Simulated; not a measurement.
# AlN (P6_3mc): Si_Al, q = 0

Aim: the structure, spin and electronic states of Si_Al in AlN (P6_3mc) with charge 0. The model is a cell of 72 host atoms with 1 Al taken out and 1 Si put in.

Method: plane-wave PAW DFT, r2SCAN and HSE06; relaxation and single points of a defect supercell.

Report form: the programs' logs are mostly left out.

## Step 1: The structure

The cell holds 72 atoms: 35 Al, 36 N and 1 Si. Cell: a = 9.320 Å, b = 9.320 Å, c = 9.956 Å, α = 90.0°, β = 90.0°, γ = 120.0°. It derives from AlN (space group P6_3mc). Nearest the centre at fractional (0.444, 0.556, 0.500): Si34 at 0.00 Å, N11 at 1.89 Å, N43 at 1.89 Å, N35 at 1.89 Å, N40 at 1.90 Å, Al9 at 3.07 Å, Al13 at 3.07 Å, Al41 at 3.07 Å.

Screening for the image-charge correction: ε∞ = (4.49, 4.49, 4.72), ε0 = (8.15, 8.15, 9.65), computed on the host (DFPT, PBEsol, on the r2SCAN cell), and a cell off the functional's own equilibrium shifts the ionic part.

The cell's shortest repeat is 9.3 Å.

The total moment is held at 1 μB.

## Step 2: Geometry, r2SCAN

Random displacements of about 0.05 Å break the site symmetry at the start, so that the relaxation can reach a distorted minimum if there is one. Forces are taken at one point at (¼, ¼, ¼). The electron count is odd, so at least one spin is unpaired; this run locks the moment at 1 μB.

Contents of q0_M1.relax/input.yaml:

```yaml
crystal:
  lattice:
    - [3.10652185, 3.0e-08, 0.0]
    - [-1.55326095, 2.69032682, 0.0]
    - [0.0, 0.0, 4.97823886]
  atoms:
    - { symbol: Al, position: [0.666667, 0.333333, 0.499203] }
    - { symbol: Al, position: [0.333333, 0.666667, 0.999203] }
    - { symbol: "N", position: [0.666667, 0.333333, 0.880797] }
    - { symbol: "N", position: [0.333333, 0.666667, 0.380797] }
  supercell: [3, 3, 2]
  defects: [{ substitution: { at: 33, symbol: Si } }]
basis:
  ecutwfc: 500
  xc_grid: 2
hamiltonian:
  xc: r2scan
  pseudopotentials: { kind: paw, paw: { folder: soft_1 } }
kpoints:
  mp_grid: { grid: [1, 1, 1], shift: [0.25, 0.25, 0.25] }
magnetization:
  spin_polarized: true
  initial_magnetization: 1
  spin_locking: { lock_magnetization: hard }
scf:
  occupations: { method: fixed }
  max_iter: 100
output:
  forces: true
  charged_corrections:
    epsilon: [4.49, 4.49, 4.72]
    static_epsilon: [8.15, 8.15, 9.65]
    defect_position: [0.444444, 0.555556, 0.499602]
relax:
  f_tol: 0.02
  max_steps: 60
  random_displacement: { amplitude: 0.05, seed: 8630 }
checkpoint:
  write: "../q0_M1.relax.run"
  compress: false
  write_wavefunctions: true
  write_every: 100000
```

Command:

```sh
dft run input.yaml --threads 8 --pin off --max-ram 18841MiB --backend cpu --events-out ev --progress --plain --runs-dir out
```

Wall time 1.7 min (8 threads of Arm Neoverse V2, shared host); peak memory 2.7 GiB; 13 min of CPU time.

Relaxation path:

```tsv
step	energy less that of the first step (eV)	largest force component (eV/Å)
1	0.0000	2.3476
2	-1.8810	1.3901
3	-2.6270	0.7548
4	-2.7181	0.3559
5	-2.7351	0.1501
6	-2.7266	0.2387
7	-2.7384	0.0371
8	-2.7385	0.0070
```

Relaxation step 6 was tried and not accepted.

The atoms that moved most (Å, from the sites as typed, ahead of the random displacement, the mean shift of all atoms taken out):

```tsv
atom	dx	dy	dz	length
Si34	0.000	-0.203	0.066	0.214
N43	-0.004	-0.161	0.060	0.172
Al2	0.095	0.051	0.033	0.113
Al26	-0.095	0.051	0.032	0.112
N35	-0.004	0.081	-0.043	0.092
N11	0.003	0.082	-0.041	0.092
N3	-0.002	-0.039	-0.049	0.062
Al41	0.000	-0.036	0.031	0.048
```

The largest force component ends at 0.0070 eV/Å, within the tolerance of 0.02 eV/Å. The energy fell by 2.74 eV, counted from the randomly displaced start.

Neighbours of Si34 at the end:

```tsv
atom	distance (Å)
N35	1.806
N11	1.806
N40	1.811
N43	1.930
Al26	2.839
Al2	2.839
Al37	2.965
Al13	2.966
```

## Step 3: Relaxation, HSE06

A change of functional changes the forces, most of all where a carrier localises, so the structure is relaxed again under HSE06.

Contents of q0_M1.hrelax/input.yaml:

```yaml
crystal:
  checkpoint: "../q0_M1.relax.run"
  host: checkpoint
basis:
  ecutwfc: 420
  xc_grid: 2
hamiltonian:
  xc: hse06
  pseudopotentials: { kind: paw, paw: { folder: soft_1 } }
kpoints:
  mp_grid: { grid: [1, 1, 1], shift: [0.25, 0.25, 0.25] }
magnetization:
  spin_polarized: true
  initial_magnetization: 1
  spin_locking: { lock_magnetization: hard }
scf:
  occupations: { method: fixed }
  max_iter: 100
output:
  forces: true
  charged_corrections:
    epsilon: [4.49, 4.49, 4.72]
    static_epsilon: [8.15, 8.15, 9.65]
    defect_position: [0.444444, 0.555556, 0.499602]
relax:
  f_tol: 0.03
  max_steps: 40
  escape_saddle: false
checkpoint:
  write: "../q0_M1.hrelax.run"
  compress: false
  write_wavefunctions: true
  write_every: 100000
```

The job ended after 5.3 min (8 threads; peak memory 3.2 GiB).

Hardly anything moved in the relaxation; the energy changed by under 0.2 meV an atom.

The largest force component ends at 0.0088 eV/Å, within the tolerance of 0.03 eV/Å. The energy fell by 0.00 eV.

Neighbours of Si34 at the end:

```tsv
atom	distance (Å)
N35	1.804
N11	1.804
N40	1.809
N43	1.924
Al2	2.843
Al26	2.843
Al37	2.964
Al13	2.965
```

## Step 4: Single point

This run also reports how far each state near the gap is spread, and the spin density at the nuclei.

Contents of q0_M1.hyb/input.yaml:

```yaml
crystal:
  checkpoint: "../q0_M1.hrelax.run"
  host: checkpoint
basis:
  ecutwfc: 420
  xc_grid: 2
hamiltonian:
  xc: hse06
  pseudopotentials: { kind: paw, paw: { folder: soft_1 } }
kpoints:
  mp_grid: { grid: [1, 1, 1], shift: [0.25, 0.25, 0.25] }
magnetization:
  spin_polarized: true
  initial_magnetization: 1
  spin_locking: { lock_magnetization: hard }
scf:
  occupations: { method: fixed }
  max_iter: 100
output:
  forces: true
  charged_corrections:
    epsilon: [4.49, 4.49, 4.72]
    static_epsilon: [8.15, 8.15, 9.65]
    defect_position: [0.444444, 0.555556, 0.499602]
  eigenvalues: true
  eigenstates: { localisation: true }
  populations: true
  efg: {}
  write_density: true
  write_potential: true
  volumetric_format: npy
checkpoint:
  read: "../q0_M1.hrelax.run"
  write: "../q0_M1.hyb.run"
  compress: false
  write_wavefunctions: false
  write_every: 100000
```

The job ended after 94 s (8 threads; peak memory 2.8 GiB; 11 min of CPU time).

From eigenstates.tsv, first k-point; energies on the run's zero. The participation number counts the atoms that a state is spread over, of 72; bands count from 0.

```tsv
spin	band	energy (eV)	occupation	participation	largest share on	share
down	138	5.662	1.00	45.6	N39	0.04
down	139	5.674	1.00	40.0	N51	0.05
down	140	5.843	1.00	41.6	N36	0.04
down	141	5.871	1.00	39.8	N27	0.05
down	142	5.910	1.00	39.5	N27	0.04
down	143	6.036	1.00	39.9	N51	0.05
down	144	12.815	0.00	51.2	Si34	0.07
down	145	12.831	0.00	64.4	Si34	0.04
down	146	13.025	0.00	61.2	Si34	0.04
down	147	13.136	0.00	67.5	Si34	0.03
down	148	13.188	0.00	66.6	Al21	0.03
up	139	5.665	1.00	40.1	N27	0.05
up	140	5.829	1.00	40.7	N36	0.05
up	141	5.860	1.00	40.1	N27	0.05
up	142	5.901	1.00	39.5	N27	0.04
up	143	6.026	1.00	39.3	N51	0.05
up	144	10.887	1.00	10.0	Si34	0.23
up	145	12.800	0.00	66.4	Si34	0.03
up	146	12.937	0.00	67.2	Al37	0.03
up	147	13.101	0.00	67.2	N43	0.02
up	148	13.159	0.00	63.8	Al21	0.03
up	149	13.192	0.00	66.7	Al70	0.02
```

Under HSE06 at one point at (¼, ¼, ¼), the highest filled state is spin up, spread over 10 of 72 atoms, and the lowest empty one, 1.91 eV above it, is spin up, spread over 66 of 72 atoms.

Löwdin populations of the atoms near the centre, and their excess over far atoms of the same element, which can also hold differences between inequivalent host sites (the log counts sites from 0):

```tsv
atom	distance from the centre (Å)	electrons	excess
Si34	0.21	2.802	-
N43	1.72	5.977	-0.069
N40	1.86	5.977	-0.068
N11	1.86	5.986	-0.060
N35	1.86	5.983	-0.063
Al2	3.01	1.965	0.077
Al26	3.02	1.963	0.075
Al41	3.03	1.899	0.011
```

The largest moments in the atoms' spheres: N11 0.05, N35 0.05, Si34 0.05, N40 0.03, N3 0.03, N8 0.01 μB.

Contact couplings A = (2/3) μ0 ge μB gN μN ρs / (2S h), for each element's most abundant magnetic isotope:

```tsv
atom	isotope	distance from the centre (Å)	contact spin density (e/Å³)	A (MHz)
Si34	29Si	0.21	1.07	-141.0
Al45	27Al	3.08	0.291	50.3
N11	14N	1.86	0.956	45.8
N35	14N	1.86	0.834	39.9
N40	14N	1.86	0.651	31.2
Al29	27Al	5.36	0.138	23.9
Al10	27Al	3.12	0.105	18.2
Al53	27Al	5.36	0.104	17.9
N3	14N	3.68	0.337	16.1
N32	14N	3.66	0.252	12.0
```

Spin density in the ac plane at fractional y = 0.556, through the centre, with atoms of Al and N and Si within 0.45 Å of it.

Ten even steps from '_' (-0.18 × 1e-2 e/Å³) to '@' (6.13 × 1e-2 e/Å³), each cell a mean:
```
____________________________________________________
____________________________________________________
____________________________________________________
____________________________________________________
____________________________________________________
____________________________________________________
____________________________________________________
____________________--@@##::________________________
____________________::##**..________________________
____________________________________________________
____________________________________________________
______________________..____________________________
________________..__________..______________________
______..::::..____________________..::::..__________
______..::::::__________________..::::::..__________
______....::....________________..::::..____________
__________....__________________....________________
____________________________________________________
____..::..____________________________::::__________
______....____________________________....__________
____________________________________________________
____________________________________________________
____________________________________________________
____________________________________________________
```
Columns run along a (9.3 Å), rows up along c (10.0 Å). Atoms in or near the plane, at fractional coordinates: Al at (0.11, 0.50), N at (0.11, 0.19), Al at (0.11, 0.00), N at (0.11, 0.69), Si at (0.43, 0.51), N at (0.44, 0.19), Al at (0.45, 0.00), N at (0.45, 0.69), Al at (0.78, 0.50), N at (0.78, 0.19), Al at (0.78, 0.00), N at (0.78, 0.69).

Valence density in the ac plane at fractional y = 0.556, through the centre, with atoms of Al and N and Si within 0.45 Å of it. It is the smooth field of the valence electrons, not physical close to the nuclei.

Values in e/Å³, 13 rows by 16 columns, each cell a mean:
```
0.3 0.1 0.1 0.4 0.5 0.4 0.2 0.1 0.3 0.5 0.5 0.2 0.1 0.2 0.4 0.5
0.2 0.1 0.1 0.2 0.3 0.2 0.1 0.1 0.2 0.3 0.3 0.2 0.1 0.1 0.2 0.3
0.2 0.3 0.3 0.2 0.1 0.2 0.3 0.3 0.2 0.1 0.1 0.2 0.4 0.3 0.2 0.1
0.7 2.4 2.3 0.6 0.2 0.4 1.7 2.5 1.0 0.2 0.3 1.2 2.7 1.7 0.4 0.2
0.5 2.0 1.9 0.5 0.1 0.3 1.6 2.4 0.9 0.2 0.2 1.0 2.3 1.4 0.3 0.1
0.2 0.3 0.3 0.2 0.1 0.2 0.4 0.5 0.3 0.1 0.1 0.2 0.4 0.3 0.1 0.1
0.3 0.1 0.1 0.3 0.5 0.4 0.3 0.2 0.4 0.5 0.4 0.2 0.1 0.1 0.4 0.4
0.3 0.1 0.2 0.4 0.6 0.4 0.3 0.2 0.3 0.5 0.5 0.3 0.1 0.2 0.4 0.4
0.1 0.1 0.1 0.2 0.2 0.2 0.1 0.1 0.1 0.2 0.2 0.1 0.1 0.1 0.2 0.2
0.4 1.1 1.0 0.4 0.2 0.3 0.9 1.2 0.5 0.2 0.2 0.6 1.3 0.8 0.3 0.2
0.8 2.9 2.7 0.7 0.2 0.4 2.2 3.2 1.2 0.2 0.3 1.4 3.2 2.0 0.4 0.2
0.3 1.0 0.9 0.3 0.1 0.2 0.7 1.1 0.4 0.1 0.1 0.5 1.1 0.7 0.2 0.1
0.2 0.1 0.1 0.2 0.2 0.2 0.1 0.1 0.2 0.2 0.2 0.2 0.1 0.1 0.2 0.2
```
Columns run along a (9.3 Å), rows up along c (10.0 Å). Atoms in or near the plane, at fractional coordinates: Al at (0.11, 0.50), N at (0.11, 0.19), Al at (0.11, 0.00), N at (0.11, 0.69), Si at (0.43, 0.51), N at (0.44, 0.19), Al at (0.45, 0.00), N at (0.45, 0.69), Al at (0.78, 0.50), N at (0.78, 0.19), Al at (0.78, 0.00), N at (0.78, 0.69).

Electrostatic potential energy in the ac plane at fractional y = 0.556, through the centre, with atoms of Al and N and Si within 0.45 Å of it. With pseudopotentials it is smooth inside the atoms' cores, unlike the true potential.

Ten even steps from '0' (-35 eV) to '9' (11 eV), each cell a mean:
```
76897799977986799868986899
97666899986667999986667999
99889999999889999998889999
99999999999999999999999999
99999988899999988899999888
89778977788779877898789877
86103887884116877872027877
95002898982004999971017989
98436999996337999995359999
98778999997668999997779999
86776799973224899976767899
76997699961532799868996899
76897799972223899868986899
97666899986457999986667999
99889999999999999998889999
99999999999999999999999999
99999988899999988899999888
89778876788779876898789877
86104877784016877872027877
94002898982004988971017999
98436999996347999995359999
98778999998778999997779999
86776799976776899976767999
76997699967996799868986899
```
Columns run along a (9.3 Å; values clipped at the 3rd and 97th percentile), rows up along c (10.0 Å). Atoms in or near the plane, at fractional coordinates: Al at (0.11, 0.50), N at (0.11, 0.19), Al at (0.11, 0.00), N at (0.11, 0.69), Si at (0.43, 0.51), N at (0.44, 0.19), Al at (0.45, 0.00), N at (0.45, 0.69), Al at (0.78, 0.50), N at (0.78, 0.19), Al at (0.78, 0.00), N at (0.78, 0.69).

## Step 5: Summary of results

```json
{
 "charge": "0",
 "total moment": "1.00 μB, locked in the input",
 "energy gained in the first finished relaxation of this state as set up": "2.74 eV, from the randomly displaced start",
 "largest displacement from the ideal sites (HSE06)": "0.21 Å, counted against the far atoms",
 "neighbours of Si34 (HSE06)": "N 1.80, N 1.80, N 1.81, N 1.92, Al 2.84, Al 2.84 Å",
 "move of Si34 off its site": "0.21 Å",
 "highest filled state at the first k-point": "spin up, spread over 10 of 72 atoms",
 "lowest empty state at the first k-point": "1.91 eV above it, spin up, spread over 66 of 72 atoms",
 "largest moment in an atom's sphere": "0.05 μB on N11, 1.9 Å from the centre; 2 others come within a tenth of that",
 "largest contact hyperfine coupling": "-141 MHz (29Si, Si34)"
}
```

What this shows: At charge 0 the cell relaxes by 2.74 eV from its start (a figure that depends in part on that start) in its first finished relaxation; after the last one (HSE06) atoms stand up to 0.21 Å from the ideal sites; at the first k-point the highest filled state is spread over 10 of 72 atoms and the lowest empty one lies 1.91 eV above it. The energy fell by 2.739 eV from the randomly displaced start; against the sites as typed, Si34 ends farthest off, by 0.21 Å, once the mean shift is taken out. Limits: one k-point off the zone centre stands for the whole zone.

[Logs are printed without paths, hosts, clocks, repeated set-up lines and the standing remarks that a program may print on its own settings, such as how far it seeks lower states.]

[Hosts, paths, dates, database ids (printed as entryN), source tags and the programs' standing remarks are cut or masked in the printed files.]

[A defect's name tells the site on which it was built; relaxed atoms can leave that site.]

[For some hosts the program warned that the k-mesh of the response run may be too coarse for force constants and the static dielectric constant; such warnings are not shown here.]
